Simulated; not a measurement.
# Cu_i (void) (+1) in a 128-atom cell of C (Fd-3m)

How does the lattice of C (Fd-3m) respond to Cu_i (void) at charge +1, and which states lie at the filling edge? The model is a cell of 128 host atoms with 1 Cu put in.

Program: an electronic-structure code. Level of theory: plane-wave PAW DFT, PBEsol; relaxation and single points of a defect supercell at fixed charge in a uniform background. Results are calculated unless marked as measured.

## Step 1: Starting point

The cell holds 129 atoms: 128 C and 1 Cu. Cell: a = 10.052 Å, b = 10.052 Å, c = 10.052 Å, α = 60.0°, β = 60.0°, γ = 60.0°. It derives from C (space group Fd-3m). Nearest the centre at fractional (0.188, 0.688, 0.688): Cu129 at 0.00 Å, C61 at 1.54 Å, C55 at 1.54 Å, C31 at 1.54 Å, C63 at 1.54 Å, C54 at 1.78 Å, C56 at 1.78 Å, C62 at 1.78 Å. The cell carries charge +1.

Known beforehand: the electronic dielectric constant, 5.87, and the static one, 5.87, from a response run on this crystal (DFPT, PBEsol) at that run's own cell.

The cell's shortest repeat is 10.1 Å.

## Step 2: Relaxation, PBEsol

Each atom starts 0.05 Å or so off its site in a random direction: a symmetric start keeps its symmetry, and would miss off-centre moves and Jahn–Teller distortions. Forces are taken at one point at (¼, ¼, ¼). The cell holds 1 electron fewer than the neutral one, with a uniform background that keeps it neutral on the whole.

The input, qp1.relax/input.yaml:

```yaml
crystal:
  lattice:
    - [0.0, 1.77688093, 1.77688093]
    - [1.77688093, 0.0, 1.77688093]
    - [1.77688093, 1.77688093, 0.0]
  atoms:
    - { symbol: C, position: [0.0, 0.0, 0.0] }
    - { symbol: C, position: [0.25, 0.25, 0.25] }
  supercell: [4, 4, 4]
  defects:
    - { interstitial: { symbol: Cu, position: [0.1875, 0.6875, 0.6875] } }
total_charge: 1
basis:
  ecutwfc: 420
  xc_grid: 2
hamiltonian:
  xc: pbesol
  pseudopotentials: { kind: paw, paw: { folder: soft_1 }, xc_functional: pbe }
kpoints:
  mp_grid: { grid: [1, 1, 1], shift: [0.25, 0.25, 0.25] }
scf:
  occupations: { method: fixed }
  max_iter: 60
output:
  forces: true
  charged_corrections: { epsilon: 5.87, static_epsilon: 5.87 }
relax:
  f_tol: 0.02
  max_steps: 80
  random_displacement: { amplitude: 0.05, seed: 193 }
checkpoint:
  write: "../qp1.relax.run"
  compress: false
  write_wavefunctions: true
  write_every: 100000
```

Launch:

```bash
> dft run input.yaml --threads 4 --pin off --max-ram 7536MiB --backend cpu --events-out ev --progress --plain --runs-dir out
```

Numbers of over 12 decimals in the logs are rounded to 6 here.

The program printed:

```text
[... repeated set-up lines and file paths are left out, and long positions are rounded to six places ...]
Engine: dft, aarch64-unknown-linux-gnu
Pseudopotentials: kind: paw
Pseudopotential: C, paw, valence charge 4, recommended cutoff 420 eV (normal), soft_1/C.paw
Pseudopotential: Cu, paw, valence charge 19, recommended cutoff 420 eV (normal), soft_1/Cu.paw
Functional definition: PBEsol
  exchange = pbesol_x
  correlation = pbesol_c
Crystal: 129 atoms, lattice volume = 718.100 Å³
Basis set: ecut = 420 eV, 14163 PW (Γ), exchange–correlation on 144×144×144 points (8 copies of the dense FFT grid, shifted against one another)
Bands: 394, of which v1, the nominal top of the filled ones, is band 265 counted from 1 (264 counted from 0)
Symmetry: 1 space group operations
k-points: 1
Non-local potential: C, projectors of the file, l = 0: 2, l = 1: 2, l = 2: 1
Non-local potential: Cu, projectors of the file, l = 0: 3, l = 1: 2, l = 2: 3, l = 3: 1
PAW form: soft (Blöchl's): semilocal exchange-correlation on the pseudo side does not see the compensation charge
PAW frozen core: C, regenerated for the run's functional, and the local potential with it (the file was generated under x = pbe(κ = 0.804, μ = 0.219515), c = pbe(β = 0.066725))
PAW frozen core: Cu, regenerated for the run's functional, and the local potential with it (the file was generated under x = pbe(κ = 0.804, μ = 0.219515), c = pbe(β = 0.066725))
PAW one-centre angular grid: C, 110 points (default); XC on 64 Gauss nodes
PAW one-centre angular grid: Cu, 590 points (default); XC on 64 Gauss nodes
Initial density: superposition of atomic densities (chi_scale 0.1, normalization cell, long waves kept (reshape's long-wave potential 0.34 eV rms))
Initial wavefunctions: pseudopotential atomic-orbital guess
Functional: x = pbesol(κ = 0.804, μ = 0.123457), c = pbesol(β = 0.046)
SCF iter   1: F=—  HF=-38184.606492 eV  |F-HF|=—  |Δ(HF+E_count)|=         —  Δρ=1.43e-1  dr2=1.09e2  ethr=3.10e-3  ⟨swp⟩=4.0  Hψ=1326  notcnv=0  defer=124
preconditioner: auto → Resta (q_TF=auto, 2.594 Å⁻¹)  ε∞=4.4  [insulator: Δε(μ)=4.439 eV  Ē_g=17.268 eV  n_scr=180 (ndim 8)  ℏωp=31.7 eV  f_vac=0.000  ε∞_Penn≈4.4]
SCF iter   2: F=—  HF=-38155.945698 eV  |F-HF|=—  |Δ(HF+E_count)|=    2.87e1  Δρ=7.89e-2  dr2=3.24e1  ethr=3.10e-3  ⟨swp⟩=3.0  Hψ=680  notcnv=0  defer=125
SCF iter   3: F=—  HF=-38152.495968 eV  |F-HF|=—  |Δ(HF+E_count)|=    3.45e0  Δρ=7.10e-2  dr2=2.21e1  ethr=3.10e-3  ⟨swp⟩=4.0  Hψ=1044  notcnv=0  defer=122
SCF iter   4: F=—  HF=-38143.655550 eV  |F-HF|=—  |Δ(HF+E_count)|=    8.84e0  Δρ=1.06e-2  dr2=4.43e-1  ethr=3.10e-3  ⟨swp⟩=4.0  Hψ=698  notcnv=0  defer=126
SCF iter   5: F=—  HF=-38143.586287 eV  |F-HF|=—  |Δ(HF+E_count)|=   6.93e-2  Δρ=5.97e-3  dr2=1.36e-1  ethr=8.37e-5  ⟨swp⟩=3.0  Hψ=545  notcnv=0  defer=126
SCF iter   6: F=—  HF=-38143.598069 eV  |F-HF|=—  |Δ(HF+E_count)|=   1.18e-2  Δρ=3.13e-3  dr2=4.31e-2  ethr=2.56e-5  ⟨swp⟩=2.0  Hψ=541  notcnv=0  defer=127
SCF iter   7: F=—  HF=-38143.600785 eV  |F-HF|=—  |Δ(HF+E_count)|=   2.72e-3  Δρ=1.75e-3  dr2=1.37e-2  ethr=8.13e-6  ⟨swp⟩=2.0  Hψ=327  notcnv=0  defer=127
SCF iter   8: F=—  HF=-38143.599523 eV  |F-HF|=—  |Δ(HF+E_count)|=   1.26e-3  Δρ=8.36e-4  dr2=3.19e-3  ethr=2.59e-6  ⟨swp⟩=2.0  Hψ=436  notcnv=0  defer=126
SCF iter   9: F=—  HF=-38143.598386 eV  |F-HF|=—  |Δ(HF+E_count)|=   1.14e-3  Δρ=1.82e-4  dr2=1.63e-4  ethr=6.02e-7  ⟨swp⟩=2.0  Hψ=656  notcnv=0  defer=120
SCF iter  10: F=-38143.598352 eV  HF=-38143.598354 eV  |F-HF|=2.77e-6  |Δ(HF+E_count)|=   3.16e-5  Δρ=4.04e-5  dr2=6.51e-6  ethr=1.89e-9  ⟨swp⟩=3.0  Hψ=1465  notcnv=0
SCF 1 converged in 10 iterations: F = -38143.598352 eV  dr2 = 6.51e-6
  greatest PAW one-centre occupation: 1.002 electrons in one spin orbital (limit 2), on the Cu atom at site 128 (counted from 0), in its partial waves of l = 1
relax step   1: F+E_penalty+E_count = -38143.59835166 eV  Δ(F+E_penalty+E_count) = +0.000e0 eV  max|allowed force component| = 1.319e1 eV/Å  Δτ_max = 0.0000 Å  (10 SCF iters, dr2 threshold 1.00e-5 eV, accepted)
[... the SCF cycles and remarks between the steps are left out from here to the last step ...]
relax step   2: F+E_penalty+E_count = -38154.44553181 eV  Δ(F+E_penalty+E_count) = -1.085e1 eV  max|allowed force component| = 6.663e0 eV/Å  Δτ_max = 0.1013 Å  (7 SCF iters, dr2 threshold 1.00e-4 eV, accepted)
relax step   3: F+E_penalty+E_count = -38157.69120303 eV  Δ(F+E_penalty+E_count) = -3.246e0 eV  max|allowed force component| = 1.783e-1 eV/Å  Δτ_max = 0.1386 Å  (7 SCF iters, dr2 threshold 1.00e-4 eV, accepted)
relax step   4: F+E_penalty+E_count = -38157.70471790 eV  Δ(F+E_penalty+E_count) = -1.351e-2 eV  max|allowed force component| = 7.611e-2 eV/Å  Δτ_max = 0.0412 Å  (6 SCF iters, dr2 threshold 1.99e-6 eV, accepted)
relax step   5: F+E_penalty+E_count = -38157.70687619 eV  Δ(F+E_penalty+E_count) = -2.158e-3 eV  max|allowed force component| = 6.927e-2 eV/Å  Δτ_max = 0.0239 Å  (7 SCF iters, accepted)
relax step   6: F+E_penalty+E_count = -38157.70795773 eV  Δ(F+E_penalty+E_count) = -1.082e-3 eV  max|allowed force component| = 2.287e-2 eV/Å  Δτ_max = 0.0088 Å  (5 SCF iters, dr2 threshold 8.74e-7 eV, accepted)
SCF iter   1: F=—  HF=-38157.708847 eV  |F-HF|=—  |Δ(HF+E_count)|=         —  Δρ=1.67e-4  dr2=1.61e-4  ethr=2.66e-7  ⟨swp⟩=4.0  Hψ=742  notcnv=0  defer=127
SCF iter   2: F=—  HF=-38157.708827 eV  |F-HF|=—  |Δ(HF+E_count)|=   1.96e-5  Δρ=8.30e-5  dr2=2.78e-5  ethr=3.03e-8  ⟨swp⟩=2.0  Hψ=450  notcnv=0  defer=120
SCF iter   3: F=—  HF=-38157.708119 eV  |F-HF|=—  |Δ(HF+E_count)|=   7.09e-4  Δρ=8.31e-5  dr2=3.06e-5  ethr=5.24e-9  ⟨swp⟩=3.0  Hψ=550  notcnv=0  defer=120
SCF iter   4: F=—  HF=-38157.708112 eV  |F-HF|=—  |Δ(HF+E_count)|=   6.64e-6  Δρ=2.01e-5  dr2=1.83e-6  ethr=5.24e-9  ⟨swp⟩=3.0  Hψ=544  notcnv=0  defer=120
SCF iter   5: F=-38157.708111 eV  HF=-38157.708111 eV  |F-HF|=3.38e-8  |Δ(HF+E_count)|=   4.25e-7  Δρ=3.43e-6  dr2=6.51e-8  ethr=1.89e-11  ⟨swp⟩=3.0  Hψ=1257  notcnv=0
SCF 7 converged in 5 iterations: F = -38157.708111 eV  dr2 = 6.51e-8
relax step   7: F+E_penalty+E_count = -38157.70811144 eV  Δ(F+E_penalty+E_count) = -1.537e-4 eV  max|allowed force component| = 1.181e-2 eV/Å  Δτ_max = 0.0024 Å  (5 SCF iters, accepted)
NSCF: frozen V_eff on 1 k-points
the band table was solved once a step of the walk had ended and its energy, with any forces and stress, was formed, with the checks that follow a solve (1833 applications of the Hamiltonian). They found nothing against the state; [...]
SCF converged after 5 iterations
Free energy (F): -38157.708111 eV
Harris-Foulkes:  -38157.708111 eV  (|F-HF|=3.38e-8)
Internal energy: -38157.708111 eV  (E = F + TS)
E sigma→0 (E₀):  -38157.708111 eV
Fermi energy:    13.673712 eV
--- Per-component energies (eV) ---
  E_band       = 1961.484398
  E_kinetic    = 11823.493097
  E_local      = -14121.998234  (includes V_loc(G=0)·N_el)
  E_nonlocal   = 3846.086523
  E_hartree    = 4891.738211
  E_xc         = -6146.637334
  E_vxc        = -7619.418067  (∫ρ·V_xc dr)
  E_paw        = -14084.552940  (= ΣΔE_a)
  E_vpaw       = -1750.145476  (= ΣTr[D̂ρ^β])
  E_aug_tail   = 0.003614  (compensation charges beyond the density's cutoff)
  E_ewald      = -24368.748112
  E_core_change = 2.907065  (= ΣΔE_core)
  E_smearing   = -0.000000  (= −TS)
  E_closure    = 0.000000  (closes the sum)
  E_deformation_potential = 22.174653  (in the stress; not in F)
  Σ components = -38157.708111   (vs F -38157.708111, Δ=0.00e0)
--- Forces (eV/Å), atoms counted from 1 ---
  atom   1  C     -0.00167652     0.00015132     0.00200266
  atom   2  C      0.00034414     0.00105107    -0.00044725
  [... 27 atoms left out ...]
  atom  30  C     -0.00552252    -0.00238531     0.00368638
  atom  31  C     -0.00182112     0.00731427    -0.00635418
  atom  32  C     -0.00130694     0.00175512    -0.00001857
  [... 21 atoms left out ...]
  atom  54  C     -0.00417163     0.00298637    -0.00272539
  atom  55  C     -0.00451185     0.00415371     0.00610854
  atom  56  C     -0.00627682     0.00133889    -0.00246093
  [... 4 atoms left out ...]
  atom  61  C      0.00221035    -0.00185603     0.00360437
  atom  62  C     -0.00467716    -0.00371003     0.00340186
  atom  63  C      0.00280913     0.00007154    -0.00153685
  [... 65 atoms left out ...]
  atom 129  Cu     0.01181085    -0.00323114     0.00375878
  max |Σ_I F_I| component: 2.76e-5 eV/Å
--- Charged-cell corrections in eV (Makov–Payne, q = +1.000 e, ε = 5.870) ---
  F (periodic)     = -38157.708111  (uncorrected; the corrections below are reported, never added to it)
  E_corr1          = +0.395605  (monopole, q²α_M/2εL)
  F Makov-Payne    = -38157.312507  (F + E_corr1; no measured alignment; for a localised charge, not one spread in a band: unchecked)
  no potential alignment in this run, which stands beside a crystal: run the host's input off dft write-host-input, and read the two finished runs by dft place-levels (neither reads a slab, a wire or a sheet, whose cell leaves a vacuum)
--- Band table (eV) ---
  k-point 0: bands = ["-100.5860", "-58.2832", "-58.2001", "-58.1935", [... 386 left out ...] "24.7014", "24.7951", "24.7976", "24.7981"]
--- Relaxed structure (7 steps of the walk, 7 accepted, 0 SCFs on fresh bases) ---
  F+E_penalty+E_count = -38157.70811144 eV   max|allowed force component| = 1.181e-2 eV/Å
  atoms:
    - { symbol: C, position: [-5.776654180605494e-5, 0.000607, 0.000122] }
    - { symbol: C, position: [0.062628, 0.062813, 0.062331] }
    [... 27 atoms left out ...]
    - { symbol: C, position: [0.053929, 0.820433, 0.553300] }
    - { symbol: C, position: [-0.021612, 0.756054, 0.755290] }
    - { symbol: C, position: [0.054711, 0.822283, 0.821678] }
    [... 21 atoms left out ...]
    - { symbol: C, position: [0.320539, 0.553695, 0.553249] }
    - { symbol: C, position: [0.255963, 0.477828, 0.755541] }
    - { symbol: C, position: [0.322414, 0.554518, 0.821862] }
    [... 4 atoms left out ...]
    - { symbol: C, position: [0.255924, 0.756032, 0.477587] }
    - { symbol: C, position: [0.322334, 0.822323, 0.554092] }
    - { symbol: C, position: [0.259010, 0.759172, 0.758473] }
    [... 65 atoms left out ...]
    - { symbol: Cu, position: [0.190030, 0.689059, 0.689052] }
```

It took 2.2 min on 4 threads of Arm Neoverse V1, shared host; peak memory 2 GiB; 8.1 min of CPU time.

Step by step:

| step | energy less that of the first step (eV) | largest force component (eV/Å) |
| --- | --- | --- |
| 1 | 0.0000 | 13.1889 |
| 2 | -10.8472 | 6.6631 |
| 3 | -14.0929 | 0.1783 |
| 4 | -14.1064 | 0.0761 |
| 5 | -14.1085 | 0.0693 |
| 6 | -14.1096 | 0.0229 |
| 7 | -14.1098 | 0.0118 |

The atoms that moved most (Å, from the sites as typed, ahead of the random displacement, the mean shift of all atoms taken out):

| atom | dx | dy | dz | length |
| --- | --- | --- | --- | --- |
| C63 | 0.127 | 0.124 | 0.126 | 0.217 |
| C55 | -0.117 | 0.082 | -0.119 | 0.186 |
| C61 | -0.115 | -0.117 | 0.082 | 0.184 |
| C31 | 0.082 | -0.116 | -0.114 | 0.182 |
| C56 | 0.011 | 0.137 | 0.010 | 0.138 |
| C62 | 0.011 | 0.010 | 0.136 | 0.137 |
| C32 | 0.136 | 0.010 | 0.011 | 0.137 |
| C54 | -0.127 | -0.009 | -0.009 | 0.128 |

The largest force component ends at 0.0118 eV/Å, within the tolerance of 0.02 eV/Å. The energy fell by 14.11 eV, counted from the randomly displaced start.

Neighbours of Cu129 at the end:

| atom | distance (Å) |
| --- | --- |
| C63 | 1.711 |
| C55 | 1.735 |
| C61 | 1.737 |
| C31 | 1.738 |
| C56 | 1.885 |
| C62 | 1.888 |
| C32 | 1.890 |
| C54 | 1.928 |
| C24 | 1.930 |
| C30 | 1.933 |

(Part 1 of 2 ends here.)

[Logs are printed without paths, hosts, clocks, repeated set-up lines and the standing remarks that a program may print on its own settings, such as how far it seeks lower states.]

[Hosts, paths, dates, database ids (printed as entryN), source tags and the programs' standing remarks are cut or masked in the printed files.]

[A defect's name tells the site on which it was built; relaxed atoms can leave that site.]

[For some hosts the program warned that the k-mesh of the response run may be too coarse for force constants and the static dielectric constant; such warnings are not shown here.]
